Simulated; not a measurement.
## Ca_Si (−1) in a 126-atom cell of Si3N4 (P6_3/m)

Wanted: the geometry of Ca_Si at charge −1 in Si3N4 (P6_3/m), and the states that it brings. We take a cell of 126 host atoms with 1 Si taken out and 1 Ca put in.

Main program and level: unnamed code; plane-wave PAW DFT, PBEsol; relaxation and single points of a defect supercell at fixed charge in a uniform background.

### Step 1. The starting structure

The cell holds 126 atoms: 53 Si, 72 N and 1 Ca. Cell: a = 13.206 Å, b = 13.206 Å, c = 8.731 Å, α = 90.0°, β = 90.0°, γ = 120.0°. It derives from Si3N4 (space group P6_3/m). Nearest the centre at fractional (0.353, 0.473, 0.583): Ca44 at 0.00 Å, N62 at 1.73 Å, N113 at 1.74 Å, N71 at 1.74 Å, N67 at 1.74 Å, Si86 at 2.91 Å, Si2 at 2.91 Å, Si56 at 3.00 Å. The cell carries charge −1.

The host's dielectric constants go in as inputs: (4.29, 4.29, 4.37) for the electrons alone, (8.29, 8.29, 8.25) with the ions, from a response run on this crystal (DFPT, PBEsol) at that run's own cell.

The cell's shortest repeat is 8.7 Å.

The total moment is held at 1 μB.

### Step 2. Relaxation, PBEsol

Random displacements of about 0.05 Å break the site symmetry at the start, so that the relaxation can reach a distorted minimum if there is one. Forces are taken at one point at (¼, ¼, ¼). The cell holds 1 electron more than the neutral one, with a uniform background that keeps it neutral on the whole. The electron count is odd, so at least one spin is unpaired; this run locks the moment at 1 μB.

qm1_M1.relax/input.yaml reads:

```yaml
crystal:
  lattice:
    - [11.43668588, 6.60297367, 0.0]
    - [-11.43668588, 6.60297367, 0.0]
    - [0.0, 0.0, 2.91025578]
  atoms:
    - { symbol: Si, position: [0.01950046, 0.80655545, 0.75] }
    - { symbol: Si, position: [0.3528338, 0.47322211, 0.75] }
    - { symbol: Si, position: [0.68616713, 0.13988878, 0.75] }
    - { symbol: Si, position: [0.21294502, 0.01950046, 0.25] }
    - { symbol: Si, position: [0.54627835, 0.68616713, 0.25] }
    - { symbol: Si, position: [0.87961168, 0.3528338, 0.25] }
    - { symbol: Si, position: [0.13988878, 0.45372165, 0.25] }
    - { symbol: Si, position: [0.47322211, 0.12038832, 0.25] }
    - { symbol: Si, position: [0.80655545, 0.78705498, 0.25] }
    - { symbol: Si, position: [0.19344455, 0.21294502, 0.75] }
    - { symbol: Si, position: [0.52677789, 0.87961168, 0.75] }
    - { symbol: Si, position: [0.86011122, 0.54627835, 0.75] }
    - { symbol: Si, position: [0.12038832, 0.6471662, 0.75] }
    - { symbol: Si, position: [0.45372165, 0.31383287, 0.75] }
    - { symbol: Si, position: [0.78705498, 0.98049954, 0.75] }
    - { symbol: Si, position: [0.31383287, 0.86011122, 0.25] }
    - { symbol: Si, position: [0.6471662, 0.52677789, 0.25] }
    - { symbol: Si, position: [0.98049954, 0.19344455, 0.25] }
    - { symbol: "N", position: [0.0, 0.66666667, 0.75] }
    - { symbol: "N", position: [0.33333333, 0.33333333, 0.75] }
    - { symbol: "N", position: [0.66666667, 0.0, 0.75] }
    - { symbol: "N", position: [0.0, 0.33333333, 0.25] }
    - { symbol: "N", position: [0.33333333, 0.0, 0.25] }
    - { symbol: "N", position: [0.66666667, 0.66666667, 0.25] }
    - { symbol: "N", position: [0.21345843, 0.45653274, 0.75] }
    - { symbol: "N", position: [0.54679176, 0.12319941, 0.75] }
    - { symbol: "N", position: [0.8801251, 0.78986608, 0.75] }
    - { symbol: "N", position: [0.09025902, 0.8801251, 0.25] }
    - { symbol: "N", position: [0.42359235, 0.54679176, 0.25] }
    - { symbol: "N", position: [0.75692569, 0.21345843, 0.25] }
    - { symbol: "N", position: [0.12319941, 0.57640765, 0.25] }
    - { symbol: "N", position: [0.45653274, 0.24307431, 0.25] }
    - { symbol: "N", position: [0.78986608, 0.90974098, 0.25] }
    - { symbol: "N", position: [0.21013392, 0.09025902, 0.75] }
    - { symbol: "N", position: [0.54346726, 0.75692569, 0.75] }
    - { symbol: "N", position: [0.87680059, 0.42359235, 0.75] }
    - { symbol: "N", position: [0.1198749, 0.21013392, 0.25] }
    - { symbol: "N", position: [0.45320824, 0.87680059, 0.25] }
    - { symbol: "N", position: [0.78654157, 0.54346726, 0.25] }
    - { symbol: "N", position: [0.24307431, 0.78654157, 0.75] }
    - { symbol: "N", position: [0.57640765, 0.45320824, 0.75] }
    - { symbol: "N", position: [0.90974098, 0.1198749, 0.75] }
  supercell: [1, 1, 3]
  defects: [{ substitution: { at: 43, symbol: Ca } }]
total_charge: -1
basis:
  ecutwfc: 420
  xc_grid: 2
hamiltonian:
  xc: pbesol
  pseudopotentials: { kind: paw, paw: { folder: soft_1 }, xc_functional: pbe }
kpoints:
  mp_grid: { grid: [1, 1, 1], shift: [0.25, 0.25, 0.25] }
magnetization:
  spin_polarized: true
  initial_magnetization: 1
  spin_locking: { lock_magnetization: hard }
scf:
  occupations: { method: fixed }
  max_iter: 60
output:
  forces: true
  charged_corrections: { epsilon: [4.29, 4.29, 4.37], static_epsilon: [8.29, 8.29, 8.25] }
relax:
  f_tol: 0.02
  max_steps: 80
  random_displacement: { amplitude: 0.05, seed: 4463 }
checkpoint:
  write: "../qm1_M1.relax.run"
  compress: false
  write_wavefunctions: true
  write_every: 100000
```

Launch:

```bash
$ dft run input.yaml --threads 4 --pin off --max-ram 15073MiB --backend cpu --events-out ev --progress --plain --runs-dir out
```

Numbers of over 12 decimals in the logs are rounded to 6 here.

Log:

```text
[... repeated set-up lines and file paths are left out, and long positions are rounded to six places ...]
Engine: dft, x86_64-unknown-linux-gnu
Pseudopotentials: kind: paw
Pseudopotential: Si, paw, valence charge 4, recommended cutoff 420 eV (normal), soft_1/Si.paw
Pseudopotential: N, paw, valence charge 5, recommended cutoff 420 eV (normal), soft_1/N.paw
Pseudopotential: Ca, paw, valence charge 10, recommended cutoff 420 eV (normal), soft_1/Ca.paw
Functional definition: PBEsol
  exchange = pbesol_x
  correlation = pbesol_c
Crystal: 126 atoms, lattice volume = 1318.628 Å³
Basis set: ecut = 420 eV, 25805 PW (Γ), exchange–correlation on 180×180×120 points (8 copies of the dense FFT grid, shifted against one another)
Bands: 418, of which v1, the nominal top of the filled ones, is band 292 counted from 1 (291 counted from 0)
Symmetry: 1 space group operations
k-points: 1
Non-local potential: Si, projectors of the file, l = 0: 2, l = 1: 2, l = 2: 1
Non-local potential: N, projectors of the file, l = 0: 2, l = 1: 2, l = 2: 1
Non-local potential: Ca, projectors of the file, l = 0: 3, l = 1: 2, l = 2: 2
PAW form: soft (Blöchl's): semilocal exchange-correlation on the pseudo side does not see the compensation charge
PAW frozen core: Si, regenerated for the run's functional, and the local potential with it (the file was generated under x = pbe(κ = 0.804, μ = 0.219515), c = pbe(β = 0.066725))
PAW frozen core: N, regenerated for the run's functional, and the local potential with it (the file was generated under x = pbe(κ = 0.804, μ = 0.219515), c = pbe(β = 0.066725))
PAW frozen core: Ca, regenerated for the run's functional, and the local potential with it (the file was generated under x = pbe(κ = 0.804, μ = 0.219515), c = pbe(β = 0.066725))
PAW one-centre angular grid: Si, 110 points (default); XC on 64 Gauss nodes
PAW one-centre angular grid: N, 110 points (default); XC on 64 Gauss nodes
PAW one-centre angular grid: Ca, 110 points (default); XC on 64 Gauss nodes
Initial density: superposition of atomic densities (chi_scale 0.1, normalization cell, long waves kept (reshape's long-wave potential 0.39 eV rms))
Starting moments: Σ|m| = 1 μB on 126 of 126 sites
Initial wavefunctions: pseudopotential atomic-orbital guess
Functional: x = pbesol(κ = 0.804, μ = 0.123457), c = pbesol(β = 0.046)
SCF iter   1: F=—  HF=-62220.383899 eV  |F-HF|=—  |Δ(HF+E_count)|=         —  Δρ=7.43e-2 (↑7.43e-2 ↓7.37e-2)  dr2=3.58e2  dr2_m=4.66e-2  M=1.000 μB ∫|m|=1.013 μB  β_m=0.30  ethr=3.10e-3  ⟨swp⟩=7.0  Hψ=3918  notcnv=0  defer=246
preconditioner: auto → Resta (q_TF=auto, 2.381 Å⁻¹)  ε∞=3.6  [insulator: Δε(μ)=0.044 eV  Ē_g=15.193 eV  n_scr=282 (ndim 8)  ℏωp=24.5 eV  f_vac=0.010  ε∞_Penn≈3.6]
spin=Collinear: Resta preconditioning applied to the charge; magnetization (m = ρ↑ − ρ↓) channel mixes plain (no charge-response kernel on spin).
SCF iter   2: F=—  HF=-62136.855551 eV  |F-HF|=—  |Δ(HF+E_count)|=    8.35e1  Δρ=3.90e-2 (↑3.90e-2 ↓3.88e-2)  dr2=1.04e2  dr2_m=3.05e-2  M=1.000 μB ∫|m|=1.033 μB  β_m=0.45  ethr=3.10e-3  ⟨swp⟩=8.5  Hψ=2765  notcnv=0  defer=249
SCF iter   3: F=—  HF=-62110.271149 eV  |F-HF|=—  |Δ(HF+E_count)|=    2.66e1  Δρ=1.74e-2 (↑1.43e-2 ↓1.74e-2)  dr2=8.21e0  dr2_m=2.06e-1  M=1.000 μB ∫|m|=1.163 μB  β_m=0.58  ethr=3.10e-3  ⟨swp⟩=8.5  Hψ=1929  notcnv=0  defer=247
SCF iter   4: F=—  HF=-62108.975205 eV  |F-HF|=—  |Δ(HF+E_count)|=    1.30e0  Δρ=7.38e-3 (↑7.38e-3 ↓7.33e-3)  dr2=1.89e0  dr2_m=4.08e-2  M=1.000 μB ∫|m|=1.097 μB  β_m=0.68  ethr=1.41e-3  ⟨swp⟩=3.5  Hψ=1449  notcnv=0  defer=248
SCF iter   5: F=—  HF=-62108.848987 eV  |F-HF|=—  |Δ(HF+E_count)|=   1.26e-1  Δρ=4.28e-3 (↑1.86e-3 ↓4.28e-3)  dr2=5.00e-1  dr2_m=3.38e-2  M=1.000 μB ∫|m|=1.077 μB  β_m=0.62  ethr=3.25e-4  ⟨swp⟩=5.0  Hψ=1452  notcnv=0  defer=249
SCF iter   6: F=—  HF=-62108.814485 eV  |F-HF|=—  |Δ(HF+E_count)|=   3.45e-2  Δρ=2.32e-3 (↑1.00e-3 ↓2.32e-3)  dr2=1.80e-1  dr2_m=9.66e-3  M=1.000 μB ∫|m|=1.070 μB  β_m=0.55  ethr=8.58e-5  ⟨swp⟩=3.5  Hψ=1184  notcnv=0  defer=249
SCF iter   7: F=—  HF=-62108.805100 eV  |F-HF|=—  |Δ(HF+E_count)|=   9.38e-3  Δρ=7.82e-4 (↑5.21e-4 ↓7.82e-4)  dr2=2.53e-2  dr2_m=1.11e-3  M=1.000 μB ∫|m|=1.069 μB  β_m=0.62  ethr=3.09e-5  ⟨swp⟩=3.5  Hψ=1181  notcnv=0  defer=249
SCF iter   8: F=—  HF=-62108.812328 eV  |F-HF|=—  |Δ(HF+E_count)|=   7.23e-3  Δρ=3.53e-4 (↑2.33e-4 ↓3.53e-4)  dr2=5.80e-3  dr2_m=1.77e-4  M=1.000 μB ∫|m|=1.068 μB  β_m=0.65  ethr=4.34e-6  ⟨swp⟩=4.5  Hψ=1318  notcnv=0  defer=249
SCF iter   9: F=—  HF=-62108.815910 eV  |F-HF|=—  |Δ(HF+E_count)|=   3.58e-3  Δρ=1.62e-4 (↑1.08e-4 ↓1.62e-4)  dr2=1.33e-3  dr2_m=4.13e-5  M=1.000 μB ∫|m|=1.067 μB  β_m=0.65  ethr=9.96e-7  ⟨swp⟩=2.0  Hψ=1427  notcnv=0  defer=249
SCF iter  10: F=—  HF=-62108.816445 eV  |F-HF|=—  |Δ(HF+E_count)|=   5.35e-4  Δρ=4.77e-5 (↑4.27e-5 ↓4.77e-5)  dr2=1.76e-4  dr2_m=2.00e-6  M=1.000 μB ∫|m|=1.067 μB  β_m=0.73  ethr=2.29e-7  ⟨swp⟩=2.0  Hψ=1169  notcnv=0  defer=249
SCF iter  11: F=—  HF=-62108.816723 eV  |F-HF|=—  |Δ(HF+E_count)|=   2.79e-4  Δρ=2.49e-5 (↑1.99e-5 ↓2.49e-5)  dr2=2.79e-5  dr2_m=8.90e-7  M=1.000 μB ∫|m|=1.067 μB  β_m=0.77  ethr=3.02e-8  ⟨swp⟩=2.0  Hψ=1101  notcnv=0  defer=249
SCF iter  12: F=—  HF=-62108.816757 eV  |F-HF|=—  |Δ(HF+E_count)|=   3.34e-5  Δρ=1.35e-5 (↑1.02e-5 ↓1.35e-5)  dr2=7.11e-6  dr2_m=2.82e-7  M=1.000 μB ∫|m|=1.067 μB  β_m=0.76  ethr=1.72e-9  ⟨swp⟩=4.0  Hψ=2193  notcnv=0
SCF iter  13: F=-62108.816761 eV  HF=-62108.816761 eV  |F-HF|=3.64e-7  |Δ(HF+E_count)|=   4.00e-6  Δρ=4.98e-6 (↑3.48e-6 ↓4.98e-6)  dr2=9.81e-7  dr2_m=3.04e-8  M=1.000 μB ∫|m|=1.067 μB  ethr=1.22e-9  ⟨swp⟩=4.0  Hψ=2019  notcnv=0
SCF 1 converged in 13 iterations: F = -62108.816761 eV  dr2 = 9.81e-7
  greatest PAW one-centre occupation: 0.997 electrons in one spin orbital (limit 2), on the Ca atom at site 43 (counted from 0), in its partial waves of l = 0
relax step   1: F+E_penalty+E_count = -62108.81676051 eV  Δ(F+E_penalty+E_count) = +0.000e0 eV  max|allowed force component| = 1.225e1 eV/Å  Δτ_max = 0.0000 Å  (13 SCF iters, dr2 threshold 1.00e-5 eV, accepted)
[... the SCF cycles and remarks between the steps are left out from here to the last step ...]
relax step   2: F+E_penalty+E_count = -62117.24857783 eV  Δ(F+E_penalty+E_count) = -8.432e0 eV  max|allowed force component| = 6.804e0 eV/Å  Δτ_max = 0.1950 Å  (9 SCF iters, dr2 threshold 1.00e-4 eV, accepted)
relax step   3: F+E_penalty+E_count = -62121.26519471 eV  Δ(F+E_penalty+E_count) = -4.017e0 eV  max|allowed force component| = 2.190e0 eV/Å  Δτ_max = 0.2000 Å  (10 SCF iters, dr2 threshold 1.00e-4 eV, accepted)
[...]
relax step   8: F+E_penalty+E_count = -62121.80125367 eV  Δ(F+E_penalty+E_count) = -8.845e-3 eV  max|allowed force component| = 1.443e-1 eV/Å  Δτ_max = 0.0500 Å  (13 SCF iters, accepted)
relax step   9: F+E_penalty+E_count = -62121.79783027 eV  Δ(F+E_penalty+E_count) = +3.423e-3 eV  max|allowed force component| = 1.496e-1 eV/Å  Δτ_max = 0.0448 Å  (9 SCF iters, dr2 threshold 6.73e-6 eV, rejected (line search))
relax step  10: F+E_penalty+E_count = -62121.80586771 eV  Δ(F+E_penalty+E_count) = -4.614e-3 eV  max|allowed force component| = 5.108e-2 eV/Å  Δτ_max = 0.0224 Å  (10 SCF iters, accepted)
SCF iter   1: F=—  HF=-62121.807204 eV  |F-HF|=—  |Δ(HF+E_count)|=         —  Δρ=1.71e-4 (↑1.56e-4 ↓1.71e-4)  dr2=1.03e-3  dr2_m=2.81e-5  M=1.000 μB ∫|m|=1.096 μB  β_m=0.30  ethr=1.93e-6  ⟨swp⟩=5.0  Hψ=1601  notcnv=0  defer=249
SCF iter   2: F=—  HF=-62121.807021 eV  |F-HF|=—  |Δ(HF+E_count)|=   1.83e-4  Δρ=1.23e-4 (↑1.13e-4 ↓1.23e-4)  dr2=5.24e-4  dr2_m=1.61e-5  M=1.000 μB ∫|m|=1.096 μB  β_m=0.64  ethr=1.77e-7  ⟨swp⟩=1.0  Hψ=852  notcnv=0  defer=249
SCF iter   3: F=—  HF=-62121.806948 eV  |F-HF|=—  |Δ(HF+E_count)|=   7.29e-5  Δρ=1.99e-4 (↑3.70e-5 ↓1.99e-4)  dr2=1.28e-3  dr2_m=9.43e-5  M=1.000 μB ∫|m|=1.096 μB  β_m=0.44  ethr=8.99e-8  ⟨swp⟩=2.0  Hψ=1175  notcnv=0  defer=242  recentre
SCF iter   4: F=—  HF=-62121.806868 eV  |F-HF|=—  |Δ(HF+E_count)|=   8.05e-5  Δρ=2.84e-5 (↑1.58e-5 ↓2.84e-5)  dr2=2.29e-5  dr2_m=1.67e-6  M=1.000 μB ∫|m|=1.096 μB  β_m=0.47  ethr=8.99e-8  ⟨swp⟩=2.0  Hψ=1104  notcnv=0  defer=242
SCF iter   5: F=—  HF=-62121.806366 eV  |F-HF|=—  |Δ(HF+E_count)|=   5.02e-4  Δρ=9.77e-6 (↑7.73e-6 ↓9.77e-6)  dr2=1.88e-6  dr2_m=1.84e-7  M=1.000 μB ∫|m|=1.096 μB  β_m=0.62  ethr=3.93e-9  ⟨swp⟩=2.0  Hψ=1031  notcnv=0  defer=242
SCF iter   6: F=—  HF=-62121.806366 eV  |F-HF|=—  |Δ(HF+E_count)|=   3.55e-7  Δρ=3.52e-6 (↑2.66e-6 ↓3.52e-6)  dr2=4.70e-7  dr2_m=2.36e-8  M=1.000 μB ∫|m|=1.096 μB  β_m=0.59  ethr=3.23e-10  ⟨swp⟩=2.0  Hψ=1174  notcnv=0  defer=242
iter 7 did not close the SCF: its close was put off for a magnetic moment that had not settled (scf_convergence_deferred on its scf_iter line)
SCF iter   7: F=-62121.806366 eV  HF=-62121.806366 eV  |F-HF|=1.53e-8  |Δ(HF+E_count)|=   1.65e-8  Δρ=1.40e-6 (↑9.46e-7 ↓1.40e-6)  dr2=4.63e-8  dr2_m=5.34e-9  M=1.000 μB ∫|m|=1.096 μB  β_m=0.68  ethr=1.72e-11  ⟨swp⟩=2.0  Hψ=2531  notcnv=0
SCF iter   8: F=-62121.806366 eV  HF=-62121.806366 eV  |F-HF|=4.51e-10  |Δ(HF+E_count)|=   2.52e-8  Δρ=5.41e-7 (↑4.71e-7 ↓5.41e-7)  dr2=1.22e-8  dr2_m=3.81e-10  M=1.000 μB ∫|m|=1.096 μB  ethr=7.94e-12  ⟨swp⟩=1.0  Hψ=2019  notcnv=0
SCF 11 converged in 8 iterations: F = -62121.806366 eV  dr2 = 1.22e-8
relax step  11: F+E_penalty+E_count = -62121.80636629 eV  Δ(F+E_penalty+E_count) = -4.986e-4 eV  max|allowed force component| = 1.765e-2 eV/Å  Δτ_max = 0.0060 Å  (8 SCF iters, accepted)
NSCF: frozen V_eff on 1 k-points
the band table was solved once a step of the walk had ended and its energy, with any forces and stress, was formed, with the checks that follow a solve (4384 applications of the Hamiltonian). They found nothing against the state; [...]
SCF converged after 8 iterations
Stability checked in part: among states of this total moment the steps that led to this state did not find it unstable. No probe was made; neither looks for a lower state of another moment (fixed_total_moment; see scf.lower_state_search)
Magnetization: 1.0000 μB (292.0000 up, 291.0000 down)
Absolute magnetization: 1.0977 μB (∫|ρ↑−ρ↓|, with the PAW one-centre terms)
Spin contamination: 0.0014 ħ² per cell (⟨S²⟩ above its minimum at these occupations)
Per-site moments (μB) at R_I (Å): [(0.000249321, 0.709631), (0.000127176, 0.679802), (5.044271507526884e-6, 0.708789), [... 123 left out ...]
Free energy (F): -62121.806366 eV
Harris-Foulkes:  -62121.806366 eV  (|F-HF|=4.51e-10)
Internal energy: -62121.806366 eV  (E = F + TS)
E sigma→0 (E₀):  -62121.806366 eV
Fermi energy:    8.122414 (↑ 8.122414, ↓ 8.120420) eV
--- Per-component energies (eV) ---
  E_band       = 411.472314
  E_kinetic    = 12206.673985
  E_local      = -18971.439065  (includes V_loc(G=0)·N_el)
  E_nonlocal   = 3753.631495
  E_hartree    = 6680.601214
  E_xc         = -7463.248707
  E_vxc        = -8265.712829  (∫ρ·V_xc dr)
  E_paw        = -36144.945279  (= ΣΔE_a)
  E_vpaw       = -1672.948968  (= ΣTr[D̂ρ^β])
  E_aug_tail   = 0.064851  (compensation charges beyond the density's cutoff)
  E_ewald      = -22186.959487
  E_core_change = 3.814626  (= ΣΔE_core)
  E_smearing   = -0.000000  (= −TS)
  E_closure    = -0.000000  (closes the sum)
  E_deformation_potential = -16.416498  (in the stress; not in F)
  Σ components = -62121.806366   (vs F -62121.806366, Δ=0.00e0)
--- Forces (eV/Å), atoms counted from 1 ---
  atom   1  Si     0.00039990     0.00208387    -0.00285915
  atom   2  Si    -0.00179943     0.00015481     0.01484791
  [... 41 atoms left out ...]
  atom  44  Ca    -0.00791260     0.01764652    -0.00484318
  [... 2 atoms left out ...]
  atom  47  Si     0.00306440    -0.00262160     0.00663933
  [... 4 atoms left out ...]
  atom  52  Si    -0.01138202    -0.00640201     0.00242799
  [... 3 atoms left out ...]
  atom  56  Si     0.01501629     0.01128534    -0.00176753
  [... 5 atoms left out ...]
  atom  62  N      0.00610791     0.00301004     0.00233252
  [... 4 atoms left out ...]
  atom  67  N      0.00320737     0.00019772     0.00110939
  [... 3 atoms left out ...]
  atom  71  N     -0.00301323     0.00125334     0.00397610
  [... 14 atoms left out ...]
  atom  86  Si    -0.00057676     0.00435874    -0.01756636
  [... 26 atoms left out ...]
  atom 113  N     -0.00379123    -0.00232230     0.00018112
  [... 13 atoms left out ...]
  max |Σ_I F_I| component: 5.55e-5 eV/Å
--- Charged-cell corrections in eV (Makov–Payne, q = -1.000 e, ε = [8.290, 8.290, 8.250]) ---
  F (periodic)     = -62121.806366  (uncorrected; the corrections below are reported, never added to it)
  E_corr1          = +0.218289  (monopole, q²α_M/2ε̄L, of the cell on which ε is isotropic)
  F Makov-Payne    = -62121.588077  (F + E_corr1; no measured alignment; for a localised charge, not one spread in a band: unchecked)
  no potential alignment in this run, which stands beside a crystal: run the host's input off dft write-host-input, and read the two finished runs by dft place-levels (neither reads a slab, a wire or a sheet, whose cell leaves a vacuum)
--- Band table (eV) ---
  k-point 0 ↑: bands = ["-28.4876", "-10.3068", "-10.2645", "-10.0811", [... 410 left out ...] "17.1750", "17.1951", "17.2402", "17.2565"]
  k-point 0 ↓: bands = ["-28.4681", "-10.2488", "-10.2318", "-10.0692", [... 410 left out ...] "17.1798", "17.2000", "17.2441", "17.2618"]
--- Relaxed structure (11 steps of the walk, 8 accepted, 0 SCFs on fresh bases) ---
  F+E_penalty+E_count = -62121.80636629 eV   max|allowed force component| = 1.765e-2 eV/Å
  atoms:
    - { symbol: Si, position: [0.018228, 0.804957, 0.247539] }
    - { symbol: Si, position: [0.354120, 0.478996, 0.247593] }
    [... 41 atoms left out ...]
    - { symbol: Ca, position: [0.361945, 0.459872, 0.583683] }
    [... 2 atoms left out ...]
    - { symbol: Si, position: [0.552704, 0.693296, 0.411134] }
    [... 4 atoms left out ...]
    - { symbol: Si, position: [0.181367, 0.196083, 0.582841] }
    [... 3 atoms left out ...]
    - { symbol: Si, position: [0.459758, 0.305078, 0.582640] }
    [... 5 atoms left out ...]
    - { symbol: N, position: [0.324639, 0.283456, 0.581902] }
    [... 4 atoms left out ...]
    - { symbol: N, position: [0.196829, 0.453829, 0.583077] }
    [... 3 atoms left out ...]
    - { symbol: N, position: [0.440884, 0.560185, 0.387028] }
    [... 14 atoms left out ...]
    - { symbol: Si, position: [0.354053, 0.479045, 0.918839] }
    [... 26 atoms left out ...]
    - { symbol: N, position: [0.441192, 0.560442, 0.779739] }
    [... 13 atoms left out ...]
```

Run time: 13 min. Hardware: 4 threads of Intel Xeon Platinum 8259CL at 2.50GHz (Skylake/Cascade Lake), shared host; peak memory 5.7 GiB.

Relaxation path:

```csv
step,energy less that of the first step (eV),largest force component (eV/Å)
1,0.0000,12.2465
2,-8.4318,6.8038
3,-12.4484,2.1899
4,-12.9396,0.3366
5,-12.8793,0.4793
6,-12.9756,0.1914
7,-12.9157,0.6740
8,-12.9845,0.1443
9,-12.9811,0.1496
10,-12.9891,0.0511
11,-12.9896,0.0176
```

Relaxation steps 5, 7, 9 were tried and not accepted.

The atoms that moved most (Å, from the sites as typed, ahead of the random displacement, the mean shift of all atoms taken out):

```csv
atom,dx,dy,dz,length
N62,0.474,-0.386,-0.010,0.611
N113,0.048,0.207,0.262,0.338
N71,0.047,0.203,-0.256,0.330
N76,0.005,-0.291,0.002,0.291
Ca44,0.260,-0.027,0.006,0.261
N67,-0.157,-0.127,0.001,0.202
Si52,0.057,-0.191,-0.001,0.199
N74,0.131,0.105,-0.047,0.174
```

The largest force component ends at 0.0176 eV/Å, within the tolerance of 0.02 eV/Å. The energy fell by 12.99 eV, counted from the randomly displaced start.

Neighbours of Ca44 at the end:

```csv
atom,distance (Å)
N113,2.097
N71,2.100
N62,2.127
N67,2.142
N83,2.786
Si56,2.913
Si86,2.943
Si2,2.951
```

(Part 1 of 2 ends here.)

[Logs are printed without paths, hosts, clocks, repeated set-up lines and the standing remarks that a program may print on its own settings, such as how far it seeks lower states.]

[Hosts, paths, dates, database ids (printed as entryN), source tags and the programs' standing remarks are cut or masked in the printed files.]

[A defect's name tells the site on which it was built; relaxed atoms can leave that site.]

[For some hosts the program warned that the k-mesh of the response run may be too coarse for force constants and the static dielectric constant; such warnings are not shown here.]
